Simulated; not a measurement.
# Al3Ni5 (Cmmm): relaxation for a chemical potential

Aim: the relaxed structure and energy per atom of Al3Ni5 (Cmmm), a reference for formation energies.

Calculated with an electronic-structure code; plane-wave PAW DFT, r2SCAN; relaxation of a reference phase for chemical potentials; PAW set soft_1.

## (1) The structure

Symmetry: Cmmm, No. 65, orthorhombic system. The conventional cell has a = 6.556 Å, b = 7.401 Å, c = 3.725 Å, α = 90.00°, β = 90.00°, γ = 90.00°. Nearest to Al lie 8 Ni at 2.37 to 2.47 Å. Nearest to Al lie 10 Ni at 2.44 to 2.53 Å. Nearest to Ni lie 8 Ni at 2.47 to 2.60 Å and 4 Al at 2.48 Å. Nearest to Ni lie 6 Al at 2.47 to 2.49 Å and 6 Ni at 2.47 to 2.63 Å. Nearest to Ni lie 6 Al at 2.37 to 2.53 Å and 6 Ni at 2.60 to 2.63 Å. Farther neighbours are not listed.

## (2) Reference phase

Lattice and positions are set free, within the symmetry that the program keeps.

Contents of r2scan/input.yaml:

```yaml
crystal:
  lattice:
    - [3.2778494, -3.7004715, 0.0]
    - [3.2778494, 3.7004715, 0.0]
    - [0.0, 0.0, 3.7252734]
  atoms:
    - { symbol: Al, position: [0.5, 0.5, 0.0] }
    - { symbol: Al, position: [0.77873701, 0.22126299, 0.5] }
    - { symbol: Al, position: [0.22126299, 0.77873701, 0.5] }
    - { symbol: Ni, position: [0.0, 0.0, 0.0] }
    - { symbol: Ni, position: [0.0, 0.5, 0.0] }
    - { symbol: Ni, position: [0.5, 0.0, 0.0] }
    - { symbol: Ni, position: [0.27589205, 0.27589205, 0.5] }
    - { symbol: Ni, position: [0.72410795, 0.72410795, 0.5] }
basis:
  ecutwfc: 500
  xc_grid: 2
hamiltonian:
  xc: r2scan
  pseudopotentials: { kind: paw, paw: { folder: soft_1 } }
kpoints:
  mp_grid: { grid: [8, 8, 10] }
scf:
  occupations: { method: fermi_dirac, width: 0.05 }
  max_iter: 150
output:
  forces: true
  stress: true
relax:
  f_tol: 0.01
  max_steps: 60
  cell: {}
checkpoint:
  write: "../r2scan.run"
  compress: false
  write_wavefunctions: false
  write_every: 100000
```

Started as:

```sh
$ dft run input.yaml --threads 4 --pin off --max-ram 6594MiB --backend cpu --events-out ev --progress --plain --runs-dir out
```

Numbers of over 12 decimals in the logs are rounded to 6 here.

What it wrote:

```text
[... repeated set-up lines and file paths are left out, and long positions are rounded to six places ...]
Engine: dft, aarch64-unknown-linux-gnu
Pseudopotentials: kind: paw
Pseudopotential: Al, paw, valence charge 3, recommended cutoff 500 eV (meta_gga), soft_1/Al.paw
Pseudopotential: Ni, paw, valence charge 18, recommended cutoff 500 eV (meta_gga), soft_1/Ni.paw
Functional definition: r2SCAN
  parameter k0 = 0.174
  parameter k1 = 0.065
  parameter a1 = 4.9479
  exchange = r2scan_x(k0 = k0, k1 = k1, a1 = a1)
  correlation = r2scan_c
Crystal: 8 atoms, lattice volume = 90.372 Å³
Basis set: ecut = 500 eV, 2291 PW (Γ), exchange–correlation on 80×80×60 points (8 copies of the dense FFT grid, shifted against one another)
Bands: 60, of which v1, the nominal top of the filled ones, is band 50 counted from 1 (49 counted from 0)
Symmetry: 8 space group operations
Space group: Cmmm (ITA 65), of the structure as read, at distance tolerance 4.5e-5 Å
k-points: 126 of 640
Non-local potential: Al, projectors of the file, l = 0: 2, l = 1: 2, l = 2: 1
Non-local potential: Ni, projectors of the file, l = 0: 3, l = 1: 2, l = 2: 3, l = 3: 1
PAW form: soft (Blöchl's): semilocal exchange-correlation on the pseudo side does not see the compensation charge
PAW frozen core: Al, regenerated for the run's functional (the file was generated under x = pbe(κ = 0.804, μ = 0.219515), c = pbe(β = 0.066725))
PAW frozen core: Ni, regenerated for the run's functional (the file was generated under x = pbe(κ = 0.804, μ = 0.219515), c = pbe(β = 0.066725))
PAW one-centre angular grid: Al, 302 points (default); XC on 160 Gauss nodes
PAW one-centre angular grid: Ni, 590 points (default); XC on 160 Gauss nodes
Initial density: superposition of atomic densities (chi_scale 0.1, normalization cell, long waves kept (reshape's long-wave potential 0.00 eV rms))
Initial wavefunctions: pseudopotential atomic-orbital guess
Functional: x = r2scan, c = r2scan; τ floored in thin density (d = 2e-4 eV/Å³)
SCF iter   1: F=—  HF=-30853.173408 eV  |F-HF|=—  |Δ(HF+E_count)|=         —  Δρ=1.02e-1  dr2=8.02e0  dr2_τ=3.72e-1  ethr=3.10e-3  ⟨swp⟩=5.1  Hψ=30072  notcnv=0  defer=26
preconditioner: auto → Kerker (q_TF=auto, 2.770 Å⁻¹)  [metal: Δε(μ)=0.008 eV  Ē_g=7.761 eV  σ=0.050 eV  W_gap=0.04  n_scr=34 (ndim 8)  ℏωp=30.0 eV  f_vac=0.000  D(μ)=3.93/eV (n_scr^D=34)]
SCF iter   2: F=—  HF=-30853.047590 eV  |F-HF|=—  |Δ(HF+E_count)|=   1.26e-1  Δρ=8.13e-2  dr2=2.88e0  dr2_τ=3.49e-2  ethr=3.10e-3  ⟨swp⟩=3.4  Hψ=15904  notcnv=0  defer=390
SCF iter   3: F=—  HF=-30852.469484 eV  |F-HF|=—  |Δ(HF+E_count)|=   5.78e-1  Δρ=2.91e-2  dr2=1.03e0  dr2_τ=5.48e-3  ethr=2.91e-3  ⟨swp⟩=3.0  Hψ=13136  notcnv=0  defer=351
SCF iter   4: F=—  HF=-30852.459051 eV  |F-HF|=—  |Δ(HF+E_count)|=   1.04e-2  Δρ=6.72e-2  dr2=3.08e0  dr2_τ=9.07e-3  ethr=1.04e-3  ⟨swp⟩=3.0  Hψ=14449  notcnv=0  defer=351  recentre
SCF iter   5: F=—  HF=-30852.195759 eV  |F-HF|=—  |Δ(HF+E_count)|=   2.63e-1  Δρ=1.13e-2  dr2=8.47e-2  dr2_τ=6.76e-4  ethr=1.04e-3  ⟨swp⟩=2.9  Hψ=11801  notcnv=0  defer=360
SCF iter   6: F=—  HF=-30852.188964 eV  |F-HF|=—  |Δ(HF+E_count)|=   6.80e-3  Δρ=1.45e-2  dr2=1.36e-1  dr2_τ=7.16e-4  ethr=8.56e-5  ⟨swp⟩=2.9  Hψ=14794  notcnv=0  defer=360
SCF iter   7: F=—  HF=-30852.197201 eV  |F-HF|=—  |Δ(HF+E_count)|=   8.24e-3  Δρ=1.96e-2  dr2=2.48e-1  dr2_τ=7.68e-4  ethr=8.56e-5  ⟨swp⟩=2.6  Hψ=11484  notcnv=0  defer=360
SCF iter   8: F=—  HF=-30852.185153 eV  |F-HF|=—  |Δ(HF+E_count)|=   1.20e-2  Δρ=8.95e-3  dr2=5.05e-2  dr2_τ=8.59e-4  ethr=8.56e-5  ⟨swp⟩=2.0  Hψ=8682  notcnv=0  defer=360
SCF iter   9: F=—  HF=-30852.183119 eV  |F-HF|=—  |Δ(HF+E_count)|=   2.03e-3  Δρ=1.44e-3  dr2=1.20e-3  dr2_τ=3.85e-5  ethr=5.10e-5  ⟨swp⟩=2.0  Hψ=8230  notcnv=0  defer=363
SCF iter  10: F=—  HF=-30852.183141 eV  |F-HF|=—  |Δ(HF+E_count)|=   2.17e-5  Δρ=5.34e-4  dr2=1.94e-4  dr2_τ=1.03e-6  ethr=1.21e-6  ⟨swp⟩=2.0  Hψ=9103  notcnv=0  defer=362
SCF iter  11: F=—  HF=-30852.183115 eV  |F-HF|=—  |Δ(HF+E_count)|=   2.60e-5  Δρ=1.22e-4  dr2=1.07e-5  dr2_τ=4.72e-8  ethr=1.96e-7  ⟨swp⟩=1.4  Hψ=7699  notcnv=0  defer=362
SCF iter  12: F=—  HF=-30852.183106 eV  |F-HF|=—  |Δ(HF+E_count)|=   8.60e-6  Δρ=7.52e-5  dr2=4.30e-6  dr2_τ=2.86e-8  ethr=1.08e-8  ⟨swp⟩=1.4  Hψ=7574  notcnv=0  defer=362
SCF iter  13: F=—  HF=-30852.183107 eV  |F-HF|=—  |Δ(HF+E_count)|=   6.86e-7  Δρ=1.28e-4  dr2=9.49e-6  dr2_τ=3.60e-8  ethr=4.34e-9  ⟨swp⟩=2.0  Hψ=11132  notcnv=0  defer=362  recentre
SCF iter  14: F=—  HF=-30852.183106 eV  |F-HF|=—  |Δ(HF+E_count)|=   9.27e-7  Δρ=3.55e-5  dr2=9.73e-7  dr2_τ=1.60e-8  ethr=4.34e-9  ⟨swp⟩=2.0  Hψ=10296  notcnv=0  defer=362
SCF iter  15: F=-30852.183106 eV  HF=-30852.183106 eV  |F-HF|=7.39e-8  |Δ(HF+E_count)|=   6.75e-8  Δρ=1.03e-5  dr2=7.90e-8  dr2_τ=1.07e-9  ethr=1.01e-10  ⟨swp⟩=4.0  Hψ=29334  notcnv=0
SCF 1 converged in 15 iterations: F = -30852.183106 eV  dr2 = 7.90e-8
  greatest PAW one-centre occupation: 1.001 electrons in one spin orbital (limit 2), on the Ni atom at site 5 (counted from 0), in its partial waves of l = 1
relax step   1: F+E_penalty+E_count = -30852.18310606 eV  Δ(F+E_penalty+E_count) = +0.000e0 eV  max|allowed force component| = 2.160e-2 eV/Å  Δτ_max = 0.0000 Å  P = +0.785 GPa  Ω = 90.372 Å³  (15 SCF iters, dr2 threshold 1.00e-7 eV, accepted)
[... the SCF cycles and remarks between the steps are left out from here to the last step ...]
relax step   2: F+E_penalty+E_count = -30852.18383825 eV  Δ(F+E_penalty+E_count) = -7.322e-4 eV  max|allowed force component| = 1.504e-2 eV/Å  Δτ_max = 0.0013 Å  P = +0.336 GPa  Ω = 90.586 Å³  energy of the carried Pulay correction = -1.172e-4 eV  (7 SCF iters, dr2 threshold 8.00e-7 eV, accepted)
relax step   3: F+E_penalty+E_count = -30852.18402823 eV  Δ(F+E_penalty+E_count) = -1.900e-4 eV  max|allowed force component| = 3.404e-3 eV/Å  Δτ_max = 0.0018 Å  P = -0.025 GPa  Ω = 90.761 Å³  energy of the carried Pulay correction = -2.129e-4 eV  (8 SCF iters, dr2 threshold 5.01e-7 eV, accepted)
relax step   4: F+E_penalty+E_count = -30852.18406949 eV  Δ(F+E_penalty+E_count) = -4.126e-5 eV  max|allowed force component| = 1.072e-3 eV/Å  Δτ_max = 0.0010 Å  P = +0.001 GPa  Ω = 90.750 Å³  energy of the carried Pulay correction = -2.071e-4 eV  (8 SCF iters, dr2 threshold 1.47e-8 eV, accepted)
Initial wavefunctions: pseudopotential atomic-orbital guess (no wavefunctions were taken with the density)
iter 1 solved again at ethr=2.96e-9 eV; its pass at ethr=3.10e-3 eV (dr2=2.93e-6 eV) is discarded
SCF iter   1: F=—  HF=-30852.184278 eV  |F-HF|=—  |Δ(HF+E_count)|=         —  Δρ=3.78e-5  dr2=8.51e-8  dr2_τ=3.10e-8  ethr=2.96e-9  ⟨swp⟩=4.2  Hψ=54271  notcnv=0
SCF iter   2: F=—  HF=-30852.184280 eV  |F-HF|=—  |Δ(HF+E_count)|=   1.84e-6  Δρ=2.42e-5  dr2=1.24e-7  dr2_τ=5.47e-8  ethr=8.59e-11  ⟨swp⟩=2.0  Hψ=13288  notcnv=0
SCF iter   3: F=—  HF=-30852.184281 eV  |F-HF|=—  |Δ(HF+E_count)|=   7.49e-7  Δρ=1.55e-5  dr2=1.25e-7  dr2_τ=3.89e-9  ethr=8.59e-11  ⟨swp⟩=2.0  Hψ=13323  notcnv=0
SCF iter   4: F=—  HF=-30852.184281 eV  |F-HF|=—  |Δ(HF+E_count)|=   2.17e-8  Δρ=8.67e-6  dr2=5.03e-8  dr2_τ=1.82e-10  ethr=8.59e-11  ⟨swp⟩=2.0  Hψ=11668  notcnv=0
SCF iter   5: F=—  HF=-30852.184281 eV  |F-HF|=—  |Δ(HF+E_count)|=   3.14e-9  Δρ=1.45e-6  dr2=1.20e-9  dr2_τ=4.77e-11  ethr=5.08e-11  ⟨swp⟩=1.0  Hψ=7561  notcnv=0
SCF iter   6: F=—  HF=-30852.184281 eV  |F-HF|=—  |Δ(HF+E_count)|=  9.53e-10  Δρ=1.54e-6  dr2=1.42e-9  dr2_τ=6.83e-11  ethr=1.21e-12  ⟨swp⟩=2.0  Hψ=13851  notcnv=0
SCF iter   7: F=—  HF=-30852.184281 eV  |F-HF|=—  |Δ(HF+E_count)|=  6.48e-10  Δρ=1.99e-6  dr2=2.71e-9  dr2_τ=3.03e-11  ethr=1.21e-12  ⟨swp⟩=2.0  Hψ=10444  notcnv=0
SCF iter   8: F=-30852.184281 eV  HF=-30852.184281 eV  |F-HF|=2.91e-11  |Δ(HF+E_count)|=  8.73e-11  Δρ=2.33e-7  dr2=3.79e-11  dr2_τ=9.40e-13  ethr=1.00e-12  ⟨swp⟩=3.8  Hψ=31582  notcnv=0
SCF 5 converged in 8 iterations: F = -30852.184281 eV  dr2 = 3.79e-11
relax step   5: F+E_penalty+E_count = -30852.18428080 eV  Δ(F+E_penalty+E_count) = -2.113e-4 eV  max|allowed force component| = 1.141e-3 eV/Å  Δτ_max = 0.0000 Å  P = +0.003 GPa  Ω = 90.750 Å³  stress off target by 8.72e-3 GPa  SCF on the basis re-selected at this cell (its energy is not comparable with the rows above)  (8 SCF iters)
basis re-selected at this cell: Δ(F+E_penalty+E_count) = -2.113e-4 eV, ΔP = +0.002 GPa vs the last step (what re-selecting the basis moved, of the pressure what is left beyond the Pulay correction that the steps carried, after the strain that the cell walked [...]
SCF converged after 8 iterations
Free energy (F): -30852.184281 eV
Harris-Foulkes:  -30852.184281 eV  (|F-HF|=2.91e-11)
Internal energy: -30852.153192 eV  (E = F + TS)
E sigma→0 (E₀):  -30852.168736 eV
Entropy (-TS):   -0.031089 eV (-3.886 meV/atom)
Fermi energy:    15.100471 eV
--- Per-component energies (eV) ---
  E_band       = -1729.815112
  E_kinetic    = 1787.938888
  E_local      = -17740.645851  (includes V_loc(G=0)·N_el)
  E_nonlocal   = -542.556767
  E_hartree    = 9394.316087
  E_xc         = -656.506604
  E_vxc        = -909.440537  (∫ρ·V_xc dr)
  E_paw        = -9779.780222  (= ΣΔE_a)
  E_vpaw       = -3173.680879  (= ΣTr[D̂ρ^β])
  E_aug_tail   = 0.002435  (compensation charges beyond the density's cutoff)
  E_vtau       = 59.935686  (kinetic-family band-sum trace: ∫τ·v_τ [+ j·A + Jᵃ·Aᵃ] dr)
  E_ewald      = -13313.240497
  E_core_change = -1.680661  (= ΣΔE_core)
  E_smearing   = -0.031089  (= −TS)
  E_closure    = 0.000000  (closes the sum)
  Σ components = -30852.184281   (vs F -30852.184281, Δ=0.00e0)
--- Forces (eV/Å), atoms counted from 1 ---
  atom   1  Al    -0.00000000     0.00000000     0.00000000
  atom   2  Al     0.00000000    -0.00108212     0.00000000
  atom   3  Al     0.00000000     0.00108212     0.00000000
  atom   4  Ni     0.00000000     0.00000000     0.00000000
  atom   5  Ni    -0.00000000     0.00000000     0.00000000
  atom   6  Ni     0.00000000    -0.00000000     0.00000000
  atom   7  Ni    -0.00114053     0.00000000     0.00000000
  atom   8  Ni     0.00114053     0.00000000     0.00000000
  max |Σ_I F_I| component: 2.17e-19 eV/Å
--- Stress (GPa, compression-positive) ---
        0.008720       0.000000       0.000000
        0.000000       0.000280       0.000000
        0.000000       0.000000       0.000897
  P = ⅓ Tr σ = 0.0033 GPa (0.033 kbar)
--- Relaxed structure (4 steps of the walk, 4 accepted, 1 SCFs on fresh bases) ---
  F+E_penalty+E_count = -30852.18428080 eV   max|allowed force component| = 1.141e-3 eV/Å   (the final SCF, on the basis selected at the relaxed cell)
  cell:  # Å, volume = 90.7502 Å³
    - [3.289162, -3.698682, 0.0]
    - [3.289162, 3.698682, 0.0]
    - [0.0, 0.0, 3.729799]
  atoms:
    - { symbol: Al, position: [0.5, 0.5, 0.0] }
    - { symbol: Al, position: [0.779193, 0.220807, 0.5] }
    - { symbol: Al, position: [0.220807, 0.779193, 0.5] }
    - { symbol: Ni, position: [0.0, 0.0, 0.0] }
    - { symbol: Ni, position: [0.0, 0.5, 0.0] }
    - { symbol: Ni, position: [0.5, 0.0, 0.0] }
    - { symbol: Ni, position: [0.276488, 0.276488, 0.5] }
    - { symbol: Ni, position: [0.723512, 0.723512, 0.5] }
```

Elapsed: 1.9 min, on 4 threads of Arm Neoverse V2, shared host; peak memory 0.93 GiB; 7.7 min of CPU time.

This run has no spin polarisation, although Ni can carry a moment.

The steps of the relaxation:

| step | energy less that of the first step (eV) | largest force component (eV/Å) | pressure (GPa) | volume (Å³) |
| --- | --- | --- | --- | --- |
| 1 | 0.0000 | 0.0216 | 0.79 | 90.37 |
| 2 | -0.0007 | 0.0150 | 0.34 | 90.59 |
| 3 | -0.0009 | 0.0034 | -0.02 | 90.76 |
| 4 | -0.0010 | 0.0011 | 0.00 | 90.75 |
| 5* | -0.0012 | 0.0011 | 0.00 | 90.75 |

Relaxation steps marked * repeat the geometry before them on a plane-wave basis chosen anew for their cell, so energy and pressure can jump there.

Forces are held to the 8 operations that the run works with; a distortion that breaks them can't arise in this run.

| conventional cell, symmetrised | before | after | change |
| --- | --- | --- | --- |
| a (Å) | 6.556 | 6.578 | +0.3 % |
| b (Å) | 7.401 | 7.397 | -0.0 % |
| c (Å) | 3.725 | 3.730 | +0.1 % |
| volume (Å³/atom) | 11.30 | 11.34 | +0.4 % |

The relaxed structure:

```
Al Ni
1.0
     3.28916   -3.69868    0.00000
     3.28916    3.69868    0.00000
     0.00000    0.00000    3.72980
Al Ni
3 5
Direct
  0.50000 0.50000 0.00000
  0.77919 0.22081 0.50000
  0.22081 0.77919 0.50000
  0.00000 0.00000 0.00000
  0.00000 0.50000 0.00000
  0.50000 0.00000 0.00000
  0.27649 0.27649 0.50000
  0.72351 0.72351 0.50000
```

This step gave:

| Quantity | Value |
| --- | --- |
| energy per atom on the program's zero | -3856.5211 eV |

## (3) Summary of results

```
formation energy from Al (fcc) and Ni (fcc) : -0.557 eV/atom
volume per atom, start and end              : 11.30 and 11.34 Å³
cell vectors at the end, lengths            : 4.950, 4.950, 3.730 Å
```

The cell grew by 0.4 % in volume. The energy per atom is on the program's own zero and has a meaning only in differences between runs alike.

[Logs are printed without paths, hosts, clocks, repeated set-up lines and the standing remarks that a program may print on its own settings, such as how far it seeks lower states.]

[Elemental Th, Pa, Ac and Ra were run at their measured lattice, without relaxation.]

[Hosts, paths, dates, database ids (printed as entryN), source tags and the programs' standing remarks are cut or masked in the printed files.]
